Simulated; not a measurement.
# The substitutional impurity O_N in GaN (P6_3mc) at charge −1

How does the lattice of GaN (P6_3mc) respond to O_N at charge −1, and which states lie at the filling edge? The model is a cell of 72 host atoms with 1 N taken out and 1 O put in.

Calculated with an electronic-structure code; plane-wave PAW DFT, r2SCAN; relaxation and single points of a defect supercell at fixed charge in a uniform background.

### 1. The starting structure

The cell holds 72 atoms: 36 Ga, 35 N and 1 O. Cell: a = 9.550 Å, b = 9.550 Å, c = 10.368 Å, α = 90.0°, β = 90.0°, γ = 120.0°. It derives from GaN (space group P6_3mc). Nearest the centre at fractional (0.556, 0.444, 0.438): O35 at 0.00 Å, Ga26 at 1.95 Å, Ga58 at 1.95 Å, Ga34 at 1.95 Å, Ga33 at 1.95 Å, N28 at 3.18 Å, N32 at 3.18 Å, N60 at 3.18 Å. The cell carries charge −1.

Structure file:

```xyz
72
Lattice="9.5498 0.0000 0.0000 -4.7749 8.2704 0.0000 0.0000 0.0000 10.3677" Properties=species:S:1:pos:R:3 pbc="T T T"
Ga    1.5916    0.9189    2.5873
Ga    0.0000    1.8379    5.1792
N     1.5916    0.9189    4.5405
N     0.0000    1.8379    1.9486
Ga    1.5916    0.9189    7.7711
Ga    0.0000    1.8379   10.3630
N     1.5916    0.9189    9.7243
N     0.0000    1.8379    7.1324
Ga    0.0000    3.6757    2.5873
Ga   -1.5916    4.5947    5.1792
N     0.0000    3.6757    4.5405
N    -1.5916    4.5947    1.9486
Ga    0.0000    3.6757    7.7711
Ga   -1.5916    4.5947   10.3630
N     0.0000    3.6757    9.7243
N    -1.5916    4.5947    7.1324
Ga   -1.5916    6.4325    2.5873
Ga   -3.1833    7.3515    5.1792
N    -1.5916    6.4325    4.5405
N    -3.1833    7.3515    1.9486
Ga   -1.5916    6.4325    7.7711
Ga   -3.1833    7.3515   10.3630
N    -1.5916    6.4325    9.7243
N    -3.1833    7.3515    7.1324
Ga    4.7749    0.9189    2.5873
Ga    3.1833    1.8379    5.1792
N     4.7749    0.9189    4.5405
N     3.1833    1.8379    1.9486
Ga    4.7749    0.9189    7.7711
Ga    3.1833    1.8379   10.3630
N     4.7749    0.9189    9.7243
N     3.1833    1.8379    7.1324
Ga    3.1833    3.6757    2.5873
Ga    1.5916    4.5947    5.1792
O     3.1833    3.6757    4.5405
N     1.5916    4.5947    1.9486
Ga    3.1833    3.6757    7.7711
Ga    1.5916    4.5947   10.3630
N     3.1833    3.6757    9.7243
N     1.5916    4.5947    7.1324
Ga    1.5916    6.4325    2.5873
Ga    0.0000    7.3515    5.1792
N     1.5916    6.4325    4.5405
N     0.0000    7.3515    1.9486
Ga    1.5916    6.4325    7.7711
Ga    0.0000    7.3515   10.3630
N     1.5916    6.4325    9.7243
N     0.0000    7.3515    7.1324
Ga    7.9582    0.9189    2.5873
Ga    6.3665    1.8379    5.1792
N     7.9582    0.9189    4.5405
N     6.3665    1.8379    1.9486
Ga    7.9582    0.9189    7.7711
Ga    6.3665    1.8379   10.3630
N     7.9582    0.9189    9.7243
N     6.3665    1.8379    7.1324
Ga    6.3665    3.6757    2.5873
Ga    4.7749    4.5947    5.1792
N     6.3665    3.6757    4.5405
N     4.7749    4.5947    1.9486
Ga    6.3665    3.6757    7.7711
Ga    4.7749    4.5947   10.3630
N     6.3665    3.6757    9.7243
N     4.7749    4.5947    7.1324
Ga    4.7749    6.4325    2.5873
Ga    3.1833    7.3515    5.1792
N     4.7749    6.4325    4.5405
N     3.1833    7.3515    1.9486
Ga    4.7749    6.4325    7.7711
Ga    3.1833    7.3515   10.3630
N     4.7749    6.4325    9.7243
N     3.1833    7.3515    7.1324
```

The host's dielectric constants go in as inputs: (5.83, 5.83, 6.02) for the electrons alone, (10.10, 10.10, 11.19) with the ions, computed on the host (DFPT, PBEsol, on the r2SCAN cell), and a cell off the functional's own equilibrium shifts the ionic part.

The cell's shortest repeat is 9.5 Å.

### 2. Relaxation, r2SCAN

Random displacements of about 0.05 Å break the site symmetry at the start, so that the relaxation can reach a distorted minimum if there is one. Forces are taken at one point at (¼, ¼, ¼). The cell holds 1 electron more than the neutral one, with a uniform background that keeps it neutral on the whole.

Input file qm1.relax/input.yaml:

```yaml
crystal:
  lattice:
    - [9.54981763, 0.0, 0.0]
    - [-4.77490882, 8.27038467, 0.0]
    - [0.0, 0.0, 10.36766323]
  atoms:
    - { symbol: Ga, position: [0.22222222, 0.11111111, 0.24955312] }
    - { symbol: Ga, position: [0.11111111, 0.22222222, 0.49955312] }
    - { symbol: "N", position: [0.22222222, 0.11111111, 0.43794688] }
    - { symbol: "N", position: [0.11111111, 0.22222222, 0.18794688] }
    - { symbol: Ga, position: [0.22222222, 0.11111111, 0.74955312] }
    - { symbol: Ga, position: [0.11111111, 0.22222222, 0.99955312] }
    - { symbol: "N", position: [0.22222222, 0.11111111, 0.93794688] }
    - { symbol: "N", position: [0.11111111, 0.22222222, 0.68794688] }
    - { symbol: Ga, position: [0.22222222, 0.44444444, 0.24955312] }
    - { symbol: Ga, position: [0.11111111, 0.55555556, 0.49955312] }
    - { symbol: "N", position: [0.22222222, 0.44444444, 0.43794688] }
    - { symbol: "N", position: [0.11111111, 0.55555556, 0.18794688] }
    - { symbol: Ga, position: [0.22222222, 0.44444444, 0.74955312] }
    - { symbol: Ga, position: [0.11111111, 0.55555556, 0.99955312] }
    - { symbol: "N", position: [0.22222222, 0.44444444, 0.93794688] }
    - { symbol: "N", position: [0.11111111, 0.55555556, 0.68794688] }
    - { symbol: Ga, position: [0.22222222, 0.77777778, 0.24955312] }
    - { symbol: Ga, position: [0.11111111, 0.88888889, 0.49955312] }
    - { symbol: "N", position: [0.22222222, 0.77777778, 0.43794688] }
    - { symbol: "N", position: [0.11111111, 0.88888889, 0.18794688] }
    - { symbol: Ga, position: [0.22222222, 0.77777778, 0.74955312] }
    - { symbol: Ga, position: [0.11111111, 0.88888889, 0.99955312] }
    - { symbol: "N", position: [0.22222222, 0.77777778, 0.93794688] }
    - { symbol: "N", position: [0.11111111, 0.88888889, 0.68794688] }
    - { symbol: Ga, position: [0.55555556, 0.11111111, 0.24955312] }
    - { symbol: Ga, position: [0.44444444, 0.22222222, 0.49955312] }
    - { symbol: "N", position: [0.55555556, 0.11111111, 0.43794688] }
    - { symbol: "N", position: [0.44444444, 0.22222222, 0.18794688] }
    - { symbol: Ga, position: [0.55555556, 0.11111111, 0.74955312] }
    - { symbol: Ga, position: [0.44444444, 0.22222222, 0.99955312] }
    - { symbol: "N", position: [0.55555556, 0.11111111, 0.93794688] }
    - { symbol: "N", position: [0.44444444, 0.22222222, 0.68794688] }
    - { symbol: Ga, position: [0.55555556, 0.44444444, 0.24955312] }
    - { symbol: Ga, position: [0.44444444, 0.55555556, 0.49955312] }
    - { symbol: O, position: [0.55555556, 0.44444444, 0.43794688] }
    - { symbol: "N", position: [0.44444444, 0.55555556, 0.18794688] }
    - { symbol: Ga, position: [0.55555556, 0.44444444, 0.74955312] }
    - { symbol: Ga, position: [0.44444444, 0.55555556, 0.99955312] }
    - { symbol: "N", position: [0.55555556, 0.44444444, 0.93794688] }
    - { symbol: "N", position: [0.44444444, 0.55555556, 0.68794688] }
    - { symbol: Ga, position: [0.55555556, 0.77777778, 0.24955312] }
    - { symbol: Ga, position: [0.44444444, 0.88888889, 0.49955312] }
    - { symbol: "N", position: [0.55555556, 0.77777778, 0.43794688] }
    - { symbol: "N", position: [0.44444444, 0.88888889, 0.18794688] }
    - { symbol: Ga, position: [0.55555556, 0.77777778, 0.74955312] }
    - { symbol: Ga, position: [0.44444444, 0.88888889, 0.99955312] }
    - { symbol: "N", position: [0.55555556, 0.77777778, 0.93794688] }
    - { symbol: "N", position: [0.44444444, 0.88888889, 0.68794688] }
    - { symbol: Ga, position: [0.88888889, 0.11111111, 0.24955312] }
    - { symbol: Ga, position: [0.77777778, 0.22222222, 0.49955312] }
    - { symbol: "N", position: [0.88888889, 0.11111111, 0.43794688] }
    - { symbol: "N", position: [0.77777778, 0.22222222, 0.18794688] }
    - { symbol: Ga, position: [0.88888889, 0.11111111, 0.74955312] }
    - { symbol: Ga, position: [0.77777778, 0.22222222, 0.99955312] }
    - { symbol: "N", position: [0.88888889, 0.11111111, 0.93794688] }
    - { symbol: "N", position: [0.77777778, 0.22222222, 0.68794688] }
    - { symbol: Ga, position: [0.88888889, 0.44444444, 0.24955312] }
    - { symbol: Ga, position: [0.77777778, 0.55555556, 0.49955312] }
    - { symbol: "N", position: [0.88888889, 0.44444444, 0.43794688] }
    - { symbol: "N", position: [0.77777778, 0.55555556, 0.18794688] }
    - { symbol: Ga, position: [0.88888889, 0.44444444, 0.74955312] }
    - { symbol: Ga, position: [0.77777778, 0.55555556, 0.99955312] }
    - { symbol: "N", position: [0.88888889, 0.44444444, 0.93794688] }
    - { symbol: "N", position: [0.77777778, 0.55555556, 0.68794688] }
    - { symbol: Ga, position: [0.88888889, 0.77777778, 0.24955312] }
    - { symbol: Ga, position: [0.77777778, 0.88888889, 0.49955312] }
    - { symbol: "N", position: [0.88888889, 0.77777778, 0.43794688] }
    - { symbol: "N", position: [0.77777778, 0.88888889, 0.18794688] }
    - { symbol: Ga, position: [0.88888889, 0.77777778, 0.74955312] }
    - { symbol: Ga, position: [0.77777778, 0.88888889, 0.99955312] }
    - { symbol: "N", position: [0.88888889, 0.77777778, 0.93794688] }
    - { symbol: "N", position: [0.77777778, 0.88888889, 0.68794688] }
  host:
    repeats: [3, 3, 2]
    atoms:
      - { symbol: Ga, position: [0.66666667, 0.33333333, 0.49910624] }
      - { symbol: Ga, position: [0.33333333, 0.66666667, 0.99910624] }
      - { symbol: "N", position: [0.66666667, 0.33333333, 0.87589376] }
      - { symbol: "N", position: [0.33333333, 0.66666667, 0.37589376] }
total_charge: -1
basis:
  ecutwfc: 500
  xc_grid: 2
hamiltonian:
  xc: r2scan
  pseudopotentials: { kind: paw, paw: { folder: soft_1 } }
kpoints:
  mp_grid: { grid: [1, 1, 1], shift: [0.25, 0.25, 0.25] }
scf:
  occupations: { method: fixed }
  max_iter: 100
output:
  forces: true
  charged_corrections:
    epsilon: [5.83, 5.83, 6.02]
    static_epsilon: [10.1, 10.1, 11.19]
    defect_position: [0.555556, 0.444444, 0.437947]
relax:
  f_tol: 0.02
  max_steps: 80
  random_displacement: { amplitude: 0.05, seed: 7319 }
checkpoint:
  write: "../qm1.relax.run"
  compress: false
  write_wavefunctions: true
  write_every: 100000
```

Command:

```bash
> dft run input.yaml --threads 8 --pin off --max-ram 15073MiB --backend cpu --events-out ev --progress --plain --runs-dir out
```

Numbers of over 12 decimals in the logs are rounded to 6 here.

The program printed:

```text
[... repeated set-up lines and file paths are left out, and long positions are rounded to six places ...]
Engine: dft, aarch64-unknown-linux-gnu
Pseudopotentials: kind: paw
Pseudopotential: Ga, paw, valence charge 13, recommended cutoff 500 eV (meta_gga), soft_1/Ga.paw
Pseudopotential: N, paw, valence charge 5, recommended cutoff 500 eV (meta_gga), soft_1/N.paw
Pseudopotential: O, paw, valence charge 6, recommended cutoff 500 eV (meta_gga), soft_1/O.paw
Functional definition: r2SCAN
  parameter k0 = 0.174
  parameter k1 = 0.065
  parameter a1 = 4.9479
  exchange = r2scan_x(k0 = k0, k1 = k1, a1 = a1)
  correlation = r2scan_c
Crystal: 72 atoms, lattice volume = 818.845 Å³
Basis set: ecut = 500 eV, 20899 PW (Γ), exchange–correlation on 144×144×160 points (8 copies of the dense FFT grid, shifted against one another)
Bands: 397, of which v1, the nominal top of the filled ones, is band 325 counted from 1 (324 counted from 0)
Symmetry: 1 space group operations
k-points: 1
Non-local potential: Ga, projectors of the file, l = 0: 2, l = 1: 2, l = 2: 3, l = 3: 1
Non-local potential: N, projectors of the file, l = 0: 2, l = 1: 2, l = 2: 1
Non-local potential: O, projectors of the file, l = 0: 2, l = 1: 2, l = 2: 1
PAW form: soft (Blöchl's): semilocal exchange-correlation on the pseudo side does not see the compensation charge
PAW frozen core: Ga, regenerated for the run's functional (the file was generated under x = pbe(κ = 0.804, μ = 0.219515), c = pbe(β = 0.066725))
PAW frozen core: N, regenerated for the run's functional (the file was generated under x = pbe(κ = 0.804, μ = 0.219515), c = pbe(β = 0.066725))
PAW frozen core: O, regenerated for the run's functional (the file was generated under x = pbe(κ = 0.804, μ = 0.219515), c = pbe(β = 0.066725))
PAW one-centre angular grid: Ga, 590 points (default); XC on 160 Gauss nodes
PAW one-centre angular grid: N, 302 points (default); XC on 160 Gauss nodes
PAW one-centre angular grid: O, 302 points (default); XC on 160 Gauss nodes
Initial density: superposition of atomic densities (chi_scale 0.1, normalization cell, long waves kept (reshape's long-wave potential 0.23 eV rms))
Initial wavefunctions: pseudopotential atomic-orbital guess
Functional: x = r2scan, c = r2scan; τ floored in thin density (d = 2e-4 eV/Å³)
SCF iter   1: F=—  HF=-150536.036618 eV  |F-HF|=—  |Δ(HF+E_count)|=         —  Δρ=1.13e-1  dr2=9.62e1  dr2_τ=1.05e1  ethr=3.10e-3  ⟨swp⟩=4.0  Hψ=1042  notcnv=0  defer=67
preconditioner: auto → Resta (q_TF=auto, 2.625 Å⁻¹)  ε∞=4.5  [insulator: Δε(μ)=0.805 eV  Ē_g=17.789 eV  n_scr=236 (ndim 8)  ℏωp=33.1 eV  f_vac=0.000  ε∞_Penn≈4.5]
SCF iter   2: F=—  HF=-150516.810755 eV  |F-HF|=—  |Δ(HF+E_count)|=    1.92e1  Δρ=5.05e-2  dr2=1.21e1  dr2_τ=1.55e0  ethr=3.10e-3  ⟨swp⟩=3.0  Hψ=767  notcnv=0  defer=69
SCF iter   3: F=—  HF=-150518.110676 eV  |F-HF|=—  |Δ(HF+E_count)|=    1.30e0  Δρ=1.96e-2  dr2=2.28e0  dr2_τ=1.68e-1  ethr=1.87e-3  ⟨swp⟩=2.0  Hψ=658  notcnv=0  defer=69
SCF iter   4: F=—  HF=-150518.069914 eV  |F-HF|=—  |Δ(HF+E_count)|=   4.08e-2  Δρ=6.42e-3  dr2=3.22e-1  dr2_τ=3.90e-2  ethr=3.50e-4  ⟨swp⟩=3.0  Hψ=660  notcnv=0  defer=70
SCF iter   5: F=—  HF=-150518.049057 eV  |F-HF|=—  |Δ(HF+E_count)|=   2.09e-2  Δρ=2.50e-3  dr2=3.24e-2  dr2_τ=2.08e-3  ethr=4.96e-5  ⟨swp⟩=3.0  Hψ=763  notcnv=0  defer=70
SCF iter   6: F=—  HF=-150518.064353 eV  |F-HF|=—  |Δ(HF+E_count)|=   1.53e-2  Δρ=6.50e-4  dr2=5.42e-3  dr2_τ=2.16e-4  ethr=4.98e-6  ⟨swp⟩=3.0  Hψ=659  notcnv=0  defer=70
SCF iter   7: F=—  HF=-150518.064774 eV  |F-HF|=—  |Δ(HF+E_count)|=   4.21e-4  Δρ=2.39e-4  dr2=4.72e-4  dr2_τ=6.86e-5  ethr=8.34e-7  ⟨swp⟩=2.0  Hψ=657  notcnv=0  defer=70
SCF iter   8: F=—  HF=-150518.064705 eV  |F-HF|=—  |Δ(HF+E_count)|=   6.88e-5  Δρ=6.79e-5  dr2=2.58e-5  dr2_τ=1.87e-6  ethr=7.26e-8  ⟨swp⟩=2.0  Hψ=714  notcnv=0  defer=70
SCF iter   9: F=-150518.064732 eV  HF=-150518.064736 eV  |F-HF|=3.69e-6  |Δ(HF+E_count)|=   3.08e-5  Δρ=2.14e-5  dr2=2.93e-6  dr2_τ=1.60e-7  ethr=1.54e-9  ⟨swp⟩=4.0  Hψ=1362  notcnv=0
SCF 1 converged in 9 iterations: F = -150518.064732 eV  dr2 = 2.93e-6
  greatest PAW one-centre occupation: 0.995 electrons in one spin orbital (limit 2), on the Ga atom at site 32 (counted from 0), in its partial waves of l = 2
relax step   1: F+E_penalty+E_count = -150518.06473227 eV  Δ(F+E_penalty+E_count) = +0.000e0 eV  max|allowed force component| = 1.558e0 eV/Å  Δτ_max = 0.0000 Å  (9 SCF iters, dr2 threshold 1.00e-5 eV, accepted)
[... the SCF cycles and remarks between the steps are left out from here to the last step ...]
relax step   2: F+E_penalty+E_count = -150519.34652475 eV  Δ(F+E_penalty+E_count) = -1.282e0 eV  max|allowed force component| = 8.764e-1 eV/Å  Δτ_max = 0.0687 Å  (6 SCF iters, dr2 threshold 1.00e-4 eV, accepted)
relax step   3: F+E_penalty+E_count = -150519.80095532 eV  Δ(F+E_penalty+E_count) = -4.544e-1 eV  max|allowed force component| = 3.853e-2 eV/Å  Δτ_max = 0.0544 Å  (6 SCF iters, dr2 threshold 4.80e-5 eV, accepted)
relax step   4: F+E_penalty+E_count = -150519.80096350 eV  Δ(F+E_penalty+E_count) = -8.171e-6 eV  max|allowed force component| = 3.880e-2 eV/Å  Δτ_max = 0.0000 Å  (4 SCF iters, accepted)
relax step   5: F+E_penalty+E_count = -150519.80133300 eV  Δ(F+E_penalty+E_count) = -3.695e-4 eV  max|allowed force component| = 4.451e-2 eV/Å  Δτ_max = 0.0110 Å  (6 SCF iters, accepted)
relax step   6: F+E_penalty+E_count = -150519.80188165 eV  Δ(F+E_penalty+E_count) = -5.486e-4 eV  max|allowed force component| = 1.140e-2 eV/Å  Δτ_max = 0.0037 Å  (5 SCF iters, dr2 threshold 1.98e-6 eV, accepted)
iter 1 solved again at ethr=6.62e-11 eV; its pass at ethr=3.10e-3 eV (dr2=4.30e-7 eV) is discarded
SCF iter   1: F=—  HF=-150519.801882 eV  |F-HF|=—  |Δ(HF+E_count)|=         —  Δρ=7.04e-6  dr2=4.30e-7  dr2_τ=1.32e-8  ethr=6.62e-11  ⟨swp⟩=1.0  Hψ=1008  notcnv=0  defer=67
SCF iter   2: F=—  HF=-150519.801882 eV  |F-HF|=—  |Δ(HF+E_count)|=   2.32e-8  Δρ=4.12e-6  dr2=1.64e-7  dr2_τ=4.11e-9  ethr=6.62e-11  ⟨swp⟩=2.0  Hψ=619  notcnv=0  defer=67
SCF iter   3: F=-150519.801882 eV  HF=-150519.801882 eV  |F-HF|=1.00e-8  |Δ(HF+E_count)|=   4.47e-8  Δρ=1.78e-6  dr2=2.41e-8  dr2_τ=3.29e-9  ethr=1.54e-11  ⟨swp⟩=3.0  Hψ=1051  notcnv=0
SCF 7 converged in 3 iterations: F = -150519.801882 eV  dr2 = 2.41e-8
relax step   7: F+E_penalty+E_count = -150519.80188173 eV  Δ(F+E_penalty+E_count) = -8.353e-8 eV  max|allowed force component| = 1.129e-2 eV/Å  Δτ_max = 0.0000 Å  (3 SCF iters, accepted)
NSCF: frozen V_eff on 1 k-points
the band table was solved once a step of the walk had ended and its energy, with any forces and stress, was formed, with the checks that follow a solve (1477 applications of the Hamiltonian). They found nothing against the state; [...]
iter 1 solved again at ethr=3.72e-12 eV; its pass at ethr=3.10e-3 eV (dr2=2.42e-8 eV) is discarded
SCF iter   1: F=—  HF=-150519.801882 eV  |F-HF|=—  |Δ(HF+E_count)|=         —  Δρ=1.78e-6  dr2=2.41e-8  dr2_τ=3.30e-9  ethr=3.72e-12  ⟨swp⟩=2.0  Hψ=1316  notcnv=0
SCF iter   2: F=-150519.801882 eV  HF=-150519.801882 eV  |F-HF|=1.51e-9  |Δ(HF+E_count)|=   1.54e-9  Δρ=7.85e-7  dr2=5.91e-9  dr2_τ=4.13e-10  ethr=3.71e-12  ⟨swp⟩=3.0  Hψ=1051  notcnv=0
SCF 8 converged in 2 iterations: F = -150519.801882 eV  dr2 = 5.91e-9
NSCF: frozen V_eff on 1 k-points
the band table was solved once a step of the walk had ended and its energy, with any forces and stress, was formed, with the checks that follow a solve (1126 applications of the Hamiltonian). They found nothing against the state; [...]
SCF converged after 2 iterations
Free energy (F): -150519.801882 eV
Harris-Foulkes:  -150519.801882 eV  (|F-HF|=1.51e-9)
Internal energy: -150519.801882 eV  (E = F + TS)
E sigma→0 (E₀):  -150519.801882 eV
Fermi energy:    13.068801 eV
--- Per-component energies (eV) ---
  E_band       = -548.071932
  E_kinetic    = 8721.025372
  E_local      = -51090.574398  (includes V_loc(G=0)·N_el)
  E_nonlocal   = -1893.447388
  E_hartree    = 32401.831131
  E_xc         = -4198.579806
  E_vxc        = -5082.798087  (∫ρ·V_xc dr)
  E_paw        = -77117.721716  (= ΣΔE_a)
  E_vpaw       = -16284.121262  (= ΣTr[D̂ρ^β])
  E_aug_tail   = 0.001114  (compensation charges beyond the density's cutoff)
  E_vtau       = 278.180391  (kinetic-family band-sum trace: ∫τ·v_τ [+ j·A + Jᵃ·Aᵃ] dr)
  E_ewald      = -57317.759129
  E_core_change = -24.577061  (= ΣΔE_core)
  E_smearing   = -0.000000  (= −TS)
  E_closure    = 0.000000  (closes the sum)
  E_deformation_potential = -18.080063  (in the stress; not in F)
  Σ components = -150519.801882   (vs F -150519.801882, Δ=0.00e0)
--- Forces (eV/Å), atoms counted from 1 ---
  atom   1  Ga     0.00184396     0.00381180    -0.00078797
  atom   2  Ga    -0.00008966    -0.00037191    -0.00328119
  [... 23 atoms left out ...]
  atom  26  Ga     0.00033690    -0.00465992     0.00292079
  [... 1 atom left out ...]
  atom  28  N     -0.00219007    -0.00279511     0.00018953
  [... 3 atoms left out ...]
  atom  32  N     -0.00263812    -0.00145074     0.00242003
  atom  33  Ga    -0.00168126    -0.00316930    -0.00849301
  atom  34  Ga    -0.00599720     0.00357209     0.01133638
  atom  35  O     -0.00152299    -0.00072401     0.00091546
  atom  36  N     -0.00141370    -0.00074450     0.00026847
  [... 21 atoms left out ...]
  atom  58  Ga    -0.00226190     0.00228766     0.00481447
  [... 1 atom left out ...]
  atom  60  N      0.00388586     0.00183828     0.00076899
  [... 3 atoms left out ...]
  atom  64  N      0.00307073    -0.00011839     0.00150571
  [... 8 atoms left out ...]
  max |Σ_I F_I| component: 2.55e-3 eV/Å
--- Charged-cell corrections in eV (Makov–Payne, q = -1.000 e, ε = [10.100, 10.100, 11.190]) ---
  F (periodic)     = -150519.801882  (uncorrected; the corrections below are reported, never added to it)
  E_corr1          = +0.209877  (monopole, q²α_M/2ε̄L, of the cell on which ε is isotropic)
  F Makov-Payne    = -150519.592005  (F + E_corr1; no measured alignment; for a localised charge, not one spread in a band: unchecked)
  no potential alignment in this run, which stands beside a crystal: run the host's input off dft write-host-input, and read the two finished runs by dft place-levels (neither reads a slab, a wire or a sheet, whose cell leaves a vacuum)
--- Band table (eV) ---
  k-point 0: bands = ["-10.7536", "-7.1052", "-6.9069", "-6.8902", [... 389 left out ...] "18.4920", "18.5948", "18.8120", "18.8798"]
--- Relaxed structure (7 steps of the walk, 7 accepted, 0 SCFs on fresh bases) ---
  F+E_penalty+E_count = -150519.80188173 eV   max|allowed force component| = 1.129e-2 eV/Å
  atoms:
    - { symbol: Ga, position: [0.223024, 0.111345, 0.249066] }
    - { symbol: Ga, position: [0.112127, 0.222345, 0.499673] }
    [... 23 atoms left out ...]
    - { symbol: Ga, position: [0.442643, 0.216485, 0.501356] }
    [... 1 atom left out ...]
    - { symbol: N, position: [0.444567, 0.221288, 0.185990] }
    [... 3 atoms left out ...]
    - { symbol: N, position: [0.444555, 0.221852, 0.688619] }
    - { symbol: Ga, position: [0.556251, 0.444296, 0.241779] }
    - { symbol: Ga, position: [0.442964, 0.557855, 0.501209] }
    - { symbol: O, position: [0.557156, 0.443172, 0.435406] }
    - { symbol: N, position: [0.444710, 0.556178, 0.186006] }
    [... 21 atoms left out ...]
    - { symbol: Ga, position: [0.784054, 0.557959, 0.501364] }
    [... 1 atom left out ...]
    - { symbol: N, position: [0.779442, 0.556074, 0.186392] }
    [... 3 atoms left out ...]
    - { symbol: N, position: [0.778887, 0.556043, 0.688951] }
    [... 8 atoms left out ...]
```

Wall time 2.1 min (8 threads of Arm Neoverse V1, shared host); peak memory 2.9 GiB; 16 min of CPU time.

[end of part 1 of 2]

[Logs are printed without paths, hosts, clocks, repeated set-up lines and the standing remarks that a program may print on its own settings, such as how far it seeks lower states.]

[Hosts, paths, dates, database ids (printed as entryN), source tags and the programs' standing remarks are cut or masked in the printed files.]

[A defect's name tells the site on which it was built; relaxed atoms can leave that site.]

[For some hosts the program warned that the k-mesh of the response run may be too coarse for force constants and the static dielectric constant; such warnings are not shown here.]
